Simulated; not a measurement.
# What other settings do to the phonons of Ra (Im-3m, 1 atom in the cell), part 2 of 2

Which inputs matter for the phonons of Ra (Im-3m, 1 atom in the cell), and which break the run?

DFT PBEsol, scalar-relativistic, plane waves, PAW.

So far, highest frequency on the path or at a solved wavevector (cm⁻¹): step 2 (the dispersion) 58.4.

**4. Test: a typed displacement of 0.03 Å**

The change under test: a typed displacement of 0.03 Å. A short step drowns in force noise and a long one picks up anharmonic terms. Against the base run the input also has finite displacements, to which this key belongs, in place of linear response, in a 2×2×2 supercell.

File input.yaml:

```yaml
crystal:
  lattice:
    - [-2.574, 2.574, 2.574]
    - [2.574, -2.574, 2.574]
    - [2.574, 2.574, -2.574]
  atoms:
    - { symbol: Ra, position: [0.0, 0.0, 0.0] }
kpoints:
  mp_grid: { grid: [12, 12, 12] }
hamiltonian:
  xc: pbesol
scf:
  occupations: { method: methfessel_paxton, width: 0.2 }
output:
  eigenvalues: true
phonons:
  method: fd
  supercell: [2, 2, 2]
  temperatures: { t_max: 400, t_step: 50 }
  qpath:
    path:
      - [[0.0, 0.0, 0.0], [0.5, -0.5, 0.5], [0.0, 0.0, 0.5], [0.0, 0.0, 0.0], [0.25, 0.25, 0.25], [0.5, -0.5, 0.5]]
      - [[0.25, 0.25, 0.25], [0.0, 0.0, 0.5]]
    npoints: 10
  amplitude: 0.03
```

The run is started by

```bash
> dft run input.yaml --threads 8 --pin off --max-ram 14336MiB --backend cpu --events-out ev --progress --plain --runs-dir out
```

Numbers of over 12 decimals in the logs are rounded to 6 here.

The log of the run:

```text
[...]
Crystal: 8 atoms, lattice volume = 545.727 Å³
Basis set: ecut = 540 eV, 15587 PW (Γ), exchange–correlation on 160×160×160 points (8 copies of the dense FFT grid, shifted against one another)
Bands: 106, of which v1, the nominal top of the filled ones, is band 80 counted from 1 (79 counted from 0)
Symmetry: 384 space group operations
k-points: 16 of 216
[...]
SCF iter   1: F=—  HF=-121483.107659 eV  |F-HF|=—  |Δ(HF+E_count)|=         —  Δρ=1.68e-7  dr2=2.04e-10  ethr=6.25e-12  ⟨swp⟩=3.0  Hψ=4309  notcnv=0
[...]
SCF iter   2: F=-121483.107659 eV  HF=-121483.107659 eV  |F-HF|=1.46e-11  |Δ(HF+E_count)|=  1.46e-11  S|Δr|=    0.00e0  Δρ=1.17e-7  dr2=1.04e-10  ethr=1.00e-12  ⟨swp⟩=3.0  Hψ=3682  notcnv=0
SCF 1 converged in 2 iterations: F = -121483.107659 eV  dr2 = 1.04e-10
[...]
Symmetry: 8 space group operations
k-points: 30 of 216 (time reversal used)
iter 1 solved again at ethr=5.22e-7 eV; its pass at ethr=3.10e-3 eV (dr2=8.36e-4 eV) is discarded
[...]
SCF iter   8: F=-121483.106986 eV  HF=-121483.106986 eV  |F-HF|=0.00e0  |Δ(HF+E_count)|=  1.31e-10  S|Δr|=    0.00e0  Δρ=5.04e-8  dr2=1.86e-11  ethr=1.00e-12  ⟨swp⟩=5.6  Hψ=11198  notcnv=0
SCF 2 converged in 8 iterations: F = -121483.106986 eV  dr2 = 1.86e-11
[...]
SCF converged after 2 iterations
[...]
Free energy (F): -121483.107659 eV
[...]
Internal energy: -121483.102198 eV  (E = F + TS)
E sigma→0 (E₀):  -121483.106294 eV
Entropy (-TS):   -0.005461 eV (-0.683 meV/atom)
Fermi energy:    7.442132 eV
[...]
--- Band table (eV; the first three rows and the last of 16) ---
  k-point 0: bands = [... 76 lower, 6.3449, 6.3449, 6.3449, 6.9544, 6.9544, 8.2688, 8.2688, 8.2688, ... 22 higher]
  k-point 1: bands = [... 76 lower, 6.4402, 6.4402, 6.4873, 7.0303, 7.0517, 8.2825, 8.2825, 8.2825, ... 22 higher]
  k-point 2: bands = [... 76 lower, 6.6757, 6.6757, 6.8616, 7.2044, 7.3320, 8.2208, 8.2208, 8.2208, ... 22 higher]
  k-point 15: bands = [... 76 lower, 6.3828, 6.3828, 8.1673, 8.1673, 8.1673, 8.1673, 8.1673, 8.1673, ... 22 higher]
--- Phonons: 1 displaced member + reference (amplitude 0.03 Å, Σ member SCF iterations 8) ---
  symmetry images taken by strict's conditions (phonons.symmetry_images: auto; settled by no image being taken that strict refuses)
  ASR residual: 7.588e-6 → 0.000e0 eV/Å²; symmetrization residual: 8.882e-16 eV/Å²
  largest component of a force at the reference: 9.0e-29 eV/Å
  ASR residual per site (eV/Å²): 7.59e-6
  Γ frequencies (cm⁻¹): 0.00 0.00 0.00
[...]
```

Run time: 11 s. Hardware: 8 threads of AMD EPYC 9R45, shared host; peak memory 5 GiB.

This step gave:

- atoms in the supercell: 8
- sum-rule residual before enforcement: 7.59e-6 eV/Å²
- highest frequency on the path or at a solved wavevector: 58.4 cm⁻¹
- mean frequency: 40.3 cm⁻¹
- Debye temperature (second moment): 79 K
- logarithmic mean frequency: 37.6 cm⁻¹
- zero-point energy per atom: 7.5 meV
- heat capacity at 300 K: 24.85 J/(mol atoms K)
- vibrational entropy at 300 K: 67.72 J/(mol atoms K)

With no gap, or one that is small against the smearing, the frequencies hang on the k mesh and the smearing, most of all near Kohn anomalies.

**5. Test: shifted k mesh**

The change under test: shifted k mesh. A shifted mesh samples other points and can lower the symmetry. Against the base run the input also has a 2×2×2 q mesh.

input.yaml, the sections that differ from step 4:

```yaml
kpoints:
  mp_grid: { grid: [12, 12, 12], shift: [0.5, 0.5, 0.5] }
phonons:
  method: dfpt
  qmesh: [2, 2, 2]
  temperatures: { t_max: 400, t_step: 50 }
  qpath:
    path:
      - [[0.0, 0.0, 0.0], [0.5, -0.5, 0.5], [0.0, 0.0, 0.5], [0.0, 0.0, 0.0], [0.25, 0.25, 0.25], [0.5, -0.5, 0.5]]
      - [[0.25, 0.25, 0.25], [0.0, 0.0, 0.5]]
    npoints: 10
# crystal, hamiltonian, scf, output: as in step 4
```

The log of the run:

```text
[...]
Crystal: 1 atoms, lattice volume = 68.216 Å³
Basis set: ecut = 540 eV, 1961 PW (Γ), exchange–correlation on 80×80×80 points (8 copies of the dense FFT grid, shifted against one another)
Bands: 14, of which v1, the nominal top of the filled ones, is band 10 counted from 1 (9 counted from 0)
Symmetry: 48 space group operations
k-points: 68 of 1728
[...]
SCF iter   1: F=—  HF=-15185.395281 eV  |F-HF|=—  |Δ(HF+E_count)|=         —  Δρ=4.79e-3  dr2=2.35e-2  ethr=3.10e-3  ⟨swp⟩=6.3  Hψ=6085  notcnv=0
[...]
SCF iter   9: F=-15185.388919 eV  HF=-15185.388919 eV  |F-HF|=1.82e-12  |Δ(HF+E_count)|=  3.64e-12  S|Δr|=    0.00e0  Δρ=3.13e-8  dr2=6.10e-13  ethr=1.00e-12  ⟨swp⟩=6.4  Hψ=4441  notcnv=0
SCF 1 converged in 9 iterations: F = -15185.388919 eV  dr2 = 6.10e-13
[...]
SCF converged after 9 iterations
[...]
Free energy (F): -15185.388919 eV
[...]
Internal energy: -15185.388929 eV  (E = F + TS)
E sigma→0 (E₀):  -15185.388922 eV
Entropy (-TS):   0.000010 eV (0.010 meV/atom)
Fermi energy:    7.435645 eV
[...]
--- Band table (eV; the first three rows and the last of 68) ---
  k-point 0: bands = [... 6 lower, -4.9127, -4.8473, -4.8473, 4.4805, 9.3466, 9.3466, 9.7880, 10.8554]
  k-point 1: bands = [... 6 lower, -5.0292, -4.8822, -4.8489, 4.8825, 9.0109, 9.0196, 10.2066, 10.6738]
  k-point 2: bands = [... 6 lower, -5.1742, -4.9356, -4.8511, 5.4500, 8.6359, 8.7004, 10.7537, 10.8918]
  k-point 67: bands = [... 6 lower, -5.2610, -5.2528, -5.2528, 6.9893, 7.0063, 11.1772, 11.2137, 11.2137]
[...]
ASR residual: 5.902e-5 → 0.000e0 eV/Å²; symmetrization residual: 1.020e-11 eV/Å²
  ASR residual per site (eV/Å²): 5.90e-5
  Γ frequencies (cm⁻¹): 0.00 0.00 0.00
--- Phonons (arbitrary-q DFPT): 3 irreducible q on the 2×2×2 mesh ---
[...]
interpolated dispersion: 62 rows × 3 modes
[...]
```

Elapsed: 9.3 s, on 8 threads; peak memory 2.1 GiB.

Numbers from this step:

```
sum-rule residual before enforcement                    : 5.90e-5 eV/Å²
highest frequency on the path or at a solved wavevector : 58.44 cm⁻¹
mean frequency                                          : 40.2 cm⁻¹
logarithmic mean frequency                              : 37.4 cm⁻¹
lowest mode on the q mesh (acoustic modes at Γ apart)   : 14.2 cm⁻¹
zero-point energy per atom                              : 7.48 meV
vibrational entropy at 300 K                            : 67.85 J/(mol atoms K)
```

Frequencies (cm⁻¹) solved at each irreducible wavevector; negative means imaginary. Frequencies by wavevector, by row:

```csv
q in reciprocal lattice units,star,mode 1,mode 2,mode 3
0 0 0,1,0,0,0
0 0 -0.5,6,14.2,43.2,58.4
-0.5 -0.5 -0.5,1,58.4,58.4,58.4
```

With shifted k mesh the modes at the wavevectors that both meshes hold move by up to 1.0 cm⁻¹.

**6. Summary of results**

- highest frequency, base (4×4×4): 58.4 cm⁻¹
- highest frequency, a typed displacement of 0.03 Å (2×2×2): 58.4 cm⁻¹
- highest frequency, shifted k mesh (2×2×2): 58.4 cm⁻¹

**Reading.** Of the tests that ran, the largest move (1.0 cm⁻¹) comes with shifted k mesh. With SCF threshold 1e-05 eV the modes at the wavevectors that both meshes hold move by less than 0.1 cm⁻¹, so here the doubtful setting does no harm at these points. With shifted k mesh the modes at the wavevectors that both meshes hold move by up to 1.0 cm⁻¹. The volume was held at that of the database entry and not relaxed, so the modes belong to a cell under -0.38 GPa at this level. With no gap, or one that is small against the smearing, the frequencies hang on the k mesh and the smearing, most of all near Kohn anomalies. Spin-orbit coupling is left out, which can matter for the heavy elements here. These are harmonic frequencies at zero temperature: anharmonic shifts, linewidths and thermal expansion are left out.

[Logs are printed without paths, hosts, clocks, repeated set-up lines and the standing remarks that a program may print on its own settings, such as how far it seeks lower states.]

[Hosts, paths, dates, database ids (printed as entryN), source tags and the programs' standing remarks are cut or masked in the printed files.]
